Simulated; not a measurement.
**Te (P3_121): G0W0 under other settings**

Aim: change settings of a G0W0 run on Te (P3_121) and see what moves.

Calculated with an electronic-structure code; G0W0 on PBE, plane waves, PAW; PAW set soft_1.

## 1. The starting structure

It takes space group P3_121 (No. 152, trigonal). The conventional cell has a = 4.457 Å, b = 4.457 Å, c = 5.929 Å, α = 90.00°, β = 90.00°, γ = 120.00°. Nearest to Te lie 2 Te at 2.84 Å.

The cell and positions come from the Crystallography Open Database and are kept as given unless a step says otherwise. Spin-orbit coupling is left out unless a step names it.

## 2. The base run: 6×6×4 mesh, 231 empty bands, screening to 100 eV, PAW set soft_1 files

Now the one-shot GW correction: screening in the RPA, then the self-energy of the levels asked for. This step takes PAW set soft_1 files.

Input file input.yaml:

```yaml
crystal:
  lattice:
    - [4.4572, 0.0, 0.0]
    - [-2.2286, 3.8600484297, 0.0]
    - [0.0, 0.0, 5.929]
  atoms:
    - { symbol: Te, position: [0.2633, 0.0, 0.3333333333] }
    - { symbol: Te, position: [0.0, 0.2633, 0.6666666667] }
    - { symbol: Te, position: [0.7367, 0.7367, 0.0] }
kpoints:
  mp_grid: { grid: [6, 6, 4] }
hamiltonian:
  xc: pbe
  pseudopotentials: { kind: paw, paw: { folder: soft_1 } }
scf:
  occupations: { method: fixed }
gw:
  n_empty_bands: 231
  ecut_chi: 100
  qp_bands: [v2, c2]
  qp_kpoints: band_edges
  screening: { model: contour_deformation }
```

The run is started by

```
dft run input.yaml --threads 2 --pin off --max-ram 92160MiB --backend cuda --events-out ev --progress --plain --runs-dir out --devices 1 --max-vram 13GiB
```

Numbers of over 12 decimals in the logs are rounded to 6 here.

The program printed:

```text
GPUs: using 1 of 1 available (devices: 1).
Engine: dft, x86_64-unknown-linux-gnu
Pseudopotentials: kind: paw
Pseudopotential: Te, paw, valence charge 16, recommended cutoff 420 eV (normal), soft_1/Te.paw
Functional definition: PBE
  parameter kappa = 0.804
  parameter beta = 0.066725
  exchange = pbe_x(kappa = kappa, mu = beta*pi^2/3)
  correlation = pbe_c(beta = beta)
device memory: the entry about to start is reckoned to put 1.0 GiB on a device that reports 54.2 GiB free (of which the cap on the GPU budget leaves the run 13.0 GiB)
GPU FFT provider: cuFFT
GPU libraries: cuBLAS 13.8.2, cuFFT 12.4.0, cuSOLVER 12.3.4
Crystal: 3 atoms, lattice volume = 102.008 Å³
Basis set: ecut = 420 eV, 2017 PW (Γ)
Bands: 29, of which v1, the nominal top of the filled ones, is band 24 counted from 1 (23 counted from 0)
Symmetry: 6 space group operations
Space group: P3121 (ITA 152), of the structure as read, at distance tolerance 4.7e-5 Å
k-points: 24 of 144 (time reversal used)
Non-local potential: Te, projectors of the file, l = 0: 2, l = 1: 2, l = 2: 2, l = 3: 1
PAW form: soft (Blöchl's): semilocal exchange-correlation on the pseudo side does not see the compensation charge
PAW one-centre angular grid: Te, 590 points (default); XC on 64 Gauss nodes
Initial density: superposition of atomic densities (chi_scale 0.1, normalization cell)
Initial wavefunctions: pseudopotential atomic-orbital guess
GPU buffer pool allocated for 36000 grid points (all kernels)
GPU transforms: local potential and band sums: pruned to the plane-wave sphere, on 30×30×40
Functional: x = pbe(κ = 0.804, μ = 0.219515), c = pbe(β = 0.066725)
SCF iter   1: F=—  HF=-20940.145285 eV  |F-HF|=—  |Δ(HF+E_count)|=         —  Δρ=1.60e-2  dr2=1.90e-1  ethr=3.10e-3  ⟨swp⟩=4.8  Hψ=2682  notcnv=0  defer=66
preconditioner: auto → Resta (q_TF=auto, 2.406 Å⁻¹)  ε∞=4.2  [insulator: Δε(μ)=0.240 eV  Ē_g=8.694 eV  n_scr=22 (ndim 8)  ℏωp=15.6 eV  f_vac=0.011  ε∞_Penn≈4.2]
SCF iter   2: F=—  HF=-20940.130705 eV  |F-HF|=—  |Δ(HF+E_count)|=   1.46e-2  Δρ=9.34e-3  dr2=6.41e-2  ethr=3.97e-4  ⟨swp⟩=2.0  Hψ=938  notcnv=0  defer=70
SCF iter   3: F=—  HF=-20940.128581 eV  |F-HF|=—  |Δ(HF+E_count)|=   2.12e-3  Δρ=8.66e-4  dr2=6.73e-4  ethr=1.33e-4  ⟨swp⟩=3.0  Hψ=1006  notcnv=0  defer=70
SCF iter   4: F=—  HF=-20940.128953 eV  |F-HF|=—  |Δ(HF+E_count)|=   3.72e-4  Δρ=3.13e-4  dr2=9.13e-5  ethr=1.40e-6  ⟨swp⟩=2.0  Hψ=1298  notcnv=0  defer=70
SCF iter   5: F=—  HF=-20940.129041 eV  |F-HF|=—  |Δ(HF+E_count)|=   8.81e-5  Δρ=1.03e-4  dr2=1.55e-5  ethr=1.90e-7  ⟨swp⟩=3.0  Hψ=1272  notcnv=0  defer=70
SCF iter   6: F=—  HF=-20940.129060 eV  |F-HF|=—  |Δ(HF+E_count)|=   1.89e-5  Δρ=2.79e-5  dr2=9.93e-7  ethr=3.24e-8  ⟨swp⟩=2.0  Hψ=888  notcnv=0  defer=70
[...]
E_band       = -799.959201
  E_kinetic    = 515.319187
  E_local      = -4948.566810  (includes V_loc(G=0)·N_el)
  E_nonlocal   = 194.339232
  E_hartree    = 2461.288714
  E_xc         = -367.796958
  E_vxc        = -305.961527  (∫ρ·V_xc dr)
  E_paw        = -14007.812864  (= ΣΔE_a)
  E_vpaw       = -1177.663339  (= ΣTr[D̂ρ^β])
  E_aug_tail   = 0.000270  (compensation charges beyond the density's cutoff)
  E_ewald      = -4786.899832
  E_smearing   = -0.000000  (= −TS)
  E_closure    = 0.000000  (closes the sum)
  Σ components = -20940.129062   (vs F -20940.129062, Δ=0.00e0)
--- Band table (eV; the first three rows and the last of 24) ---
  k-point 0: bands = [... 20 lower, 5.9211, 7.0688, 7.0688, 7.9717, 9.7612, 9.7612, 10.3873, 13.6996, ... 1 higher]
  k-point 1: bands = [... 20 lower, 6.2088, 7.2364, 7.2505, 7.9091, 9.4597, 9.4819, 9.8883, 13.1591, ... 1 higher]
  k-point 2: bands = [... 20 lower, 6.0575, 7.3822, 7.6657, 7.6657, 9.2640, 9.3229, 9.3229, 12.7729, ... 1 higher]
  k-point 23: bands = [... 20 lower, 3.7409, 7.6745, 8.7085, 8.7085, 8.8916, 10.1695, 10.1695, 14.6185, ... 1 higher]
--- G₀W₀: contour deformation, 8 samples at zero and on the imaginary axis and 1 off it, 144 q-points, 231 empty bands' worth ---
  eigenvalues of the whole cell's RPA ε∞ on this k-mesh (on a slab, of 1 + 4πα/V) = 48.4964, 333.7284, 333.7284; static W/v taken at q = 0 is 0.003526
  gw.qp_kpoints: band_edges: 12 of 24 stored k-points solved, in 1 pass; an edge of the gap read off the rows below is read off those points alone
    valence top: of the k-points left out ik 8 came nearest to being solved in a further pass, in band 24 (counted from 1, as in the quasiparticle table): it holds the edge there only if its correction is more favourable than any solved in that band by at least 0.548 eV; those differ by 0.060 eV
    conduction bottom: of the k-points left out ik 1 came nearest to being solved in a further pass, in band 25 (counted from 1, as in the quasiparticle table): it holds the edge there only if its correction is more favourable than any solved in that band by at least 0.521 eV; those differ by 0.055 eV
    ik  band        ε_KS         Σx   Σc(E_QP)       V_xc       Z   E_QP_lin       E_QP  E_QP is
     0    23      7.0688   -15.1519     1.7372   -13.1495  0.6789     6.7890     6.8037  root
     0    24      7.9717   -15.2277     1.4057   -13.5478  0.7008     7.6816     7.6975  root
     0    25      9.7612   -10.8339    -3.3991   -14.2632  0.7048     9.7915     9.7914  root
     0    26      9.7612   -10.8339    -3.3991   -14.2632  0.7048     9.7915     9.7914  root
     2    23      7.6657   -15.2163     1.3690   -13.5766  0.6984     7.3795     7.3950  root
     2    24      7.6657   -15.2163     1.3690   -13.5766  0.6984     7.3795     7.3950  root
     2    25      9.2640   -10.4052    -3.0625   -13.4430  0.7156     9.2394     9.2393  root
     2    26      9.3229    -9.8483    -3.3063   -13.1509  0.7250     9.3192     9.3192  root
[...]
23    23      8.7085   -15.3209     0.5628   -14.5395  0.7175     8.4823     8.4898  root
    23    24      8.7085   -15.3209     0.5628   -14.5395  0.7175     8.4823     8.4898  root
    23    25      8.8916   -10.9434    -2.9391   -13.9051  0.7229     8.9143     8.9142  root
    23    26     10.1695   -10.4425    -3.4145   -13.8823  0.7060    10.1948    10.1947  root
[key lines of the parts left out:]
SCF converged after 7 iterations
Free energy (F): -20940.129062 eV
Fermi energy:    8.708514 eV
```

Run time: 22 s. Hardware: 1 × NVIDIA H100 80GB HBM3 (shared by 6 runs) with 2 threads of AMD EPYC 7R13 (Zen 3), shared host; peak memory 1.5 GiB.

In the SCF lines HF is the Harris–Foulkes energy and dr2 the Hartree energy of the density residual, in eV; the loop may stop once dr2 is under the threshold and the program's other checks hold. Hψ counts applications of the Hamiltonian.

This step gave:

| Property | Result |
| --- | --- |
| bands summed | 255 |
| RPA ε∞ on this mesh (eigenvalues) | 48.50, 333.7, 333.7 |
| plane waves in the screening matrix | 237 |
| q-points in the mesh | 144 |
| G0W0 gap on the mesh | 0.4244 eV |
| k of the valence top | 0.3333, 0.3333, -0.5 |
| k of the conduction bottom | 0.3333, 0.3333, -0.5 |
| starting gap on the mesh | 0.1831 eV |
| Z at the valence top | 0.7175 |
| Z at the conduction bottom | 0.7229 |
| least direct G0W0 gap on the computed points | 0.4244 eV |

The gap on the mesh goes from 0.18 eV to 0.42 eV, a correction of +0.24 eV. Between the two edge states, bare exchange in place of the xc potential would open the gap by 3.74 eV, and correlation takes back 3.50 eV.

## 3. Variant: potentials

Other atomic data (norm-conserving) test the pseudisation: the cutoff goes from 420 to 1120 eV, with the same valence electrons.

This step: G0W0 on PBE, plane waves, norm-conserving pseudopotentials.

Changes to input.yaml since step 2:

```diff
@@ -13,3 +13,3 @@
   xc: pbe
-  pseudopotentials: { kind: paw, paw: { folder: soft_1 } }
+  pseudopotentials: { kind: nc }
 scf:
```

The program printed:

```text
GPUs: using 1 of 1 available (devices: 1).
[...]
GPU FFT provider: cuFFT
GPU libraries: cuBLAS 13.8.2, cuFFT 12.4.0, cuSOLVER 12.3.4
Crystal: 3 atoms, lattice volume = 102.008 Å³
Basis set: ecut = 1120 eV, 8649 PW (Γ)
Bands: 29, of which v1, the nominal top of the filled ones, is band 24 counted from 1 (23 counted from 0)
[... 1 set-up line as in the run before ...]
[...]
k-points: 24 of 144 (time reversal used)
[...]
GPU buffer pool allocated for 180000 grid points (all kernels)
[...]
SCF iter   1: F=—  HF=-8554.067079 eV  |F-HF|=—  |Δ(HF+E_count)|=         —  Δρ=1.63e-2  dr2=2.07e-1  ethr=3.10e-3  ⟨swp⟩=5.0  Hψ=2459  notcnv=0  defer=65
[...]
SCF iter   7: F=-8554.051859 eV  HF=-8554.051859 eV  |F-HF|=2.85e-8  |Δ(HF+E_count)|=   8.56e-7  Δρ=4.13e-6  dr2=1.38e-8  ethr=2.08e-10  ⟨swp⟩=11.1  Hψ=3035  notcnv=0
SCF 1 converged in 7 iterations: F = -8554.051859 eV  dr2 = 1.38e-8
[...]
0    23      7.3481   -15.1382     1.7470   -13.1410  0.6781     7.0848     7.0979  root
     0    24      8.2506   -15.2146     1.4188   -13.5400  0.6998     7.9813     7.9947  root
     0    25     10.0309   -10.8423    -3.3768   -14.2683  0.7040    10.0803    10.0801  root
     0    26     10.0309   -10.8423    -3.3768   -14.2683  0.7040    10.0803    10.0801  root
     2    23      7.9467   -15.2034     1.3775   -13.5723  0.6975     7.6797     7.6931  root
     2    24      7.9467   -15.2034     1.3775   -13.5723  0.6975     7.6797     7.6931  root
     2    25      9.5377   -10.4055    -3.0442   -13.4419  0.7148     9.5300     9.5300  root
     2    26      9.5967    -9.8528    -3.2939   -13.1568  0.7243     9.6068     9.6068  root
[...]
23    23      8.9884   -15.3068     0.5731   -14.5354  0.7168     8.7842     8.7901  root
    23    24      8.9884   -15.3068     0.5731   -14.5354  0.7168     8.7842     8.7901  root
    23    25      9.1593   -10.9560    -2.9185   -13.9106  0.7223     9.1954     9.1953  root
    23    26     10.4428   -10.4405    -3.3984   -13.8828  0.7055    10.4869    10.4867  root
[key lines of the parts left out:]
SCF converged after 7 iterations
Free energy (F): -8554.051859 eV
Fermi energy:    8.988428 eV
```

Elapsed: 2.3 min, on 1 × NVIDIA H100 80GB HBM3 (shared by 6 runs) with 2 threads; peak memory 2.3 GiB.

The G0W0 gap on the mesh is 0.405 eV.

Against the base:

| setting | base | variant |
| --- | --- | --- |
| files | PAW set soft_1 | norm-conserving |

| quantity | variant | base |
| --- | --- | --- |
| starting gap on the mesh | 0.171 | 0.183 |
| G0W0 gap on the mesh | 0.405 | 0.424 |
| least direct G0W0 gap on the computed points | 0.405 | 0.424 |
| Z at the valence top | 0.717 | 0.718 |
| Z at the conduction bottom | 0.722 | 0.723 |

## 4. Variant: potentials

This step: G0W0 on PBE, plane waves, PAW.

Changes to input.yaml since step 3:

```diff
@@ -13,3 +13,3 @@
   xc: pbe
-  pseudopotentials: { kind: nc }
+  pseudopotentials: { kind: paw, source: dft }
 scf:
```

The program printed:

```text
GPUs: using 1 of 1 available (devices: 1).
[...]
GPU FFT provider: cuFFT
GPU libraries: cuBLAS 13.8.2, cuFFT 12.4.0, cuSOLVER 12.3.4
Crystal: 3 atoms, lattice volume = 102.008 Å³
Basis set: ecut = 640 eV, 3727 PW (Γ)
Bands: 29, of which v1, the nominal top of the filled ones, is band 24 counted from 1 (23 counted from 0)
[... 1 set-up line as in the run before ...]
[...]
k-points: 24 of 144 (time reversal used)
[...]
GPU buffer pool allocated for 80000 grid points (all kernels)
[...]
SCF iter   1: F=—  HF=-20947.159978 eV  |F-HF|=—  |Δ(HF+E_count)|=         —  Δρ=1.58e-2  dr2=1.88e-1  ethr=3.10e-3  ⟨swp⟩=5.0  Hψ=2467  notcnv=0  defer=67
[...]
SCF iter   7: F=-20947.141761 eV  HF=-20947.141761 eV  |F-HF|=1.04e-8  |Δ(HF+E_count)|=   8.38e-7  Δρ=4.20e-6  dr2=1.43e-8  ethr=2.08e-10  ⟨swp⟩=11.8  Hψ=3884  notcnv=0
SCF 1 converged in 7 iterations: F = -20947.141761 eV  dr2 = 1.43e-8
[...]
0    23      7.7469   -15.1476     1.7319   -13.1425  0.6791     7.4577     7.4737  root
     0    24      8.6497   -15.2252     1.4005   -13.5419  0.7009     8.3494     8.3670  root
     0    25     10.4405   -10.8342    -3.4086   -14.2603  0.7050    10.4580    10.4580  root
     0    26     10.4405   -10.8342    -3.4086   -14.2603  0.7050    10.4580    10.4580  root
     2    23      8.3437   -15.2136     1.3633   -13.5710  0.6985     8.0472     8.0644  root
     2    24      8.3437   -15.2136     1.3633   -13.5710  0.6985     8.0472     8.0644  root
     2    25      9.9436   -10.4008    -3.0702   -13.4343  0.7156     9.9070     9.9067  root
     2    26     10.0027    -9.8456    -3.3144   -13.1446  0.7251     9.9873     9.9872  root
[...]
23    23      9.3868   -15.3204     0.5558   -14.5342  0.7176     9.1478     9.1565  root
    23    24      9.3868   -15.3204     0.5558   -14.5342  0.7176     9.1478     9.1565  root
    23    25      9.5712   -10.9425    -2.9489   -13.9013  0.7230     9.5810     9.5810  root
    23    26     10.8492   -10.4395    -3.4224   -13.8744  0.7062    10.8617    10.8617  root
[key lines of the parts left out:]
SCF converged after 7 iterations
Free energy (F): -20947.141761 eV
Fermi energy:    9.386817 eV
```

Wall time 70 s (1 × NVIDIA H100 80GB HBM3 (shared by 6 runs) with 2 threads); peak memory 1.7 GiB; 1.8 min of CPU time.

The G0W0 gap on the mesh is 0.424 eV.

Against the base:

| setting | base | variant |
| --- | --- | --- |
| files | PAW set soft_1 | hard PAW |

| quantity | variant | base |
| --- | --- | --- |
| starting gap on the mesh | 0.184 | 0.183 |
| G0W0 gap on the mesh | 0.424 | 0.424 |
| least direct G0W0 gap on the computed points | 0.424 | 0.424 |
| Z at the valence top | 0.718 | 0.718 |
| Z at the conduction bottom | 0.723 | 0.723 |

## 5. Variant: frequency model

A plasmon pole stands in for the full frequency dependence of the screening; this run shows what that costs in accuracy.

This step: G0W0 on PBE, plane waves, PAW; PAW set soft_1.

Changes to input.yaml since step 4:

```diff
@@ -13,3 +13,3 @@
   xc: pbe
-  pseudopotentials: { kind: paw, source: dft }
+  pseudopotentials: { kind: paw, paw: { folder: soft_1 } }
 scf:
@@ -21,2 +21,2 @@
   qp_kpoints: band_edges
-  screening: { model: contour_deformation }
+  screening: { model: godby_needs }
```

The program printed:

```text
GPUs: using 1 of 1 available (devices: 1).
[...]
GPU FFT provider: cuFFT
GPU libraries: cuBLAS 13.8.2, cuFFT 12.4.0, cuSOLVER 12.3.4
Crystal: 3 atoms, lattice volume = 102.008 Å³
Basis set: ecut = 420 eV, 2017 PW (Γ)
Bands: 29, of which v1, the nominal top of the filled ones, is band 24 counted from 1 (23 counted from 0)
[... 1 set-up line as in the run before ...]
[...]
k-points: 24 of 144 (time reversal used)
[...]
GPU buffer pool allocated for 36000 grid points (all kernels)
[...]
SCF iter   1: F=—  HF=-20940.145285 eV  |F-HF|=—  |Δ(HF+E_count)|=         —  Δρ=1.60e-2  dr2=1.90e-1  ethr=3.10e-3  ⟨swp⟩=4.8  Hψ=2682  notcnv=0  defer=66
[...]
SCF iter   7: F=-20940.129062 eV  HF=-20940.129062 eV  |F-HF|=6.63e-8  |Δ(HF+E_count)|=   1.80e-6  Δρ=5.16e-6  dr2=3.12e-8  ethr=2.08e-10  ⟨swp⟩=13.7  Hψ=3722  notcnv=0
SCF 1 converged in 7 iterations: F = -20940.129062 eV  dr2 = 3.12e-8
[...]
0    23      7.0688   -15.1519     1.6373   -13.1495  0.7704     6.7028     6.7038  root
     0    24      7.9717   -15.2277     1.3420   -13.5478  0.7730     7.6331     7.6338  root
     0    25      9.7612   -10.8339    -3.3695   -14.2632  0.7758     9.8210     9.8210  root
     0    26      9.7612   -10.8339    -3.3695   -14.2632  0.7758     9.8210     9.8210  root
     2    23      7.6657   -15.2163     1.3145   -13.5766  0.7733     7.3398     7.3405  root
     2    24      7.6657   -15.2163     1.3145   -13.5766  0.7733     7.3398     7.3405  root
     2    25      9.2640   -10.4052    -3.0667   -13.4430  0.7797     9.2351     9.2351  root
     2    26      9.3229    -9.8483    -3.3076   -13.1509  0.7846     9.3179     9.3179  root
[...]
23    23      8.7085   -15.3209     0.5600   -14.5395  0.7793     8.4868     8.4871  root
    23    24      8.7085   -15.3209     0.5600   -14.5395  0.7793     8.4868     8.4871  root
    23    25      8.8916   -10.9434    -2.9280   -13.9051  0.7826     8.9253     8.9253  root
    23    26     10.1695   -10.4425    -3.3987   -13.8823  0.7792    10.2106    10.2106  root
[key lines of the parts left out:]
SCF converged after 7 iterations
Free energy (F): -20940.129062 eV
Fermi energy:    8.708514 eV
```

It took 55 s on 1 × NVIDIA H100 80GB HBM3 (shared by 6 runs) with 2 threads; peak memory 2 GiB; 86 s of CPU time.

The G0W0 gap on the mesh is 0.438 eV.

Against the base:

| setting | base | variant |
| --- | --- | --- |
| frequency model | contour deformation | plasmon pole |

| quantity | variant | base |
| --- | --- | --- |
| starting gap on the mesh | 0.183 | 0.183 |
| G0W0 gap on the mesh | 0.438 | 0.424 |
| least direct G0W0 gap on the computed points | 0.438 | 0.424 |
| Z at the valence top | 0.779 | 0.718 |
| Z at the conduction bottom | 0.783 | 0.723 |

## 6. Results

```yaml
base: 0.42 eV, 22 s
potentials: 0.41 eV, 2.3 min
potentials: 0.42 eV, 70 s
frequency_model: 0.44 eV, 55 s
```

In words: Potentials: the gap moves by −0.02 eV and the time by a factor of 6.2 (the plane-wave cutoff goes from 420 to 1120 eV). Potentials: the gap moves by +0.0001 eV and the time by a factor of 3.2 (the plane-wave cutoff goes from 420 to 640 eV). Frequency model: the gap moves by +0.01 eV and the time by a factor of 2.5. All runs here use a coarse mesh and modest cutoffs; they test settings and are not final values. The 6×6×4 mesh is coarse for this cell (its supercell is 24 Å along the shortest edge). The RPA ε∞ on it, from the PBE start, is 48.50 and 333.73; such meshes misread the long-range screening, most where the gap is narrow. With atoms this heavy and so narrow a gap, spin-orbit coupling can invert the bands. These scalar-relativistic gaps are then model values, not to be set against experiment, and a spin-orbit change taken from DFT can't simply be added. On this mesh the RPA ε∞ passes 90, more than nearly any semiconductor shows; a coarse mesh does this where one point with a narrow direct gap carries much weight. The screening is then too strong, and the G0W0 gap should not be taken as the material's.

[Paths, hosts, dates, memory and timing lines, banners, echoed tables and standing remarks are left out of the program output.]

[Logs are printed without paths, hosts, clocks, repeated set-up lines and the standing remarks that a program may print on its own settings, such as how far it seeks lower states.]

[Runs of the session that timed out or met a known fault of the program may be left out.]

[Cells called generated may have been cut or substituted from an entry of the Crystallography Open Database or the Materials Project.]

[Hosts, paths, dates, database ids (printed as entryN), source tags and the programs' standing remarks are cut or masked in the printed files.]
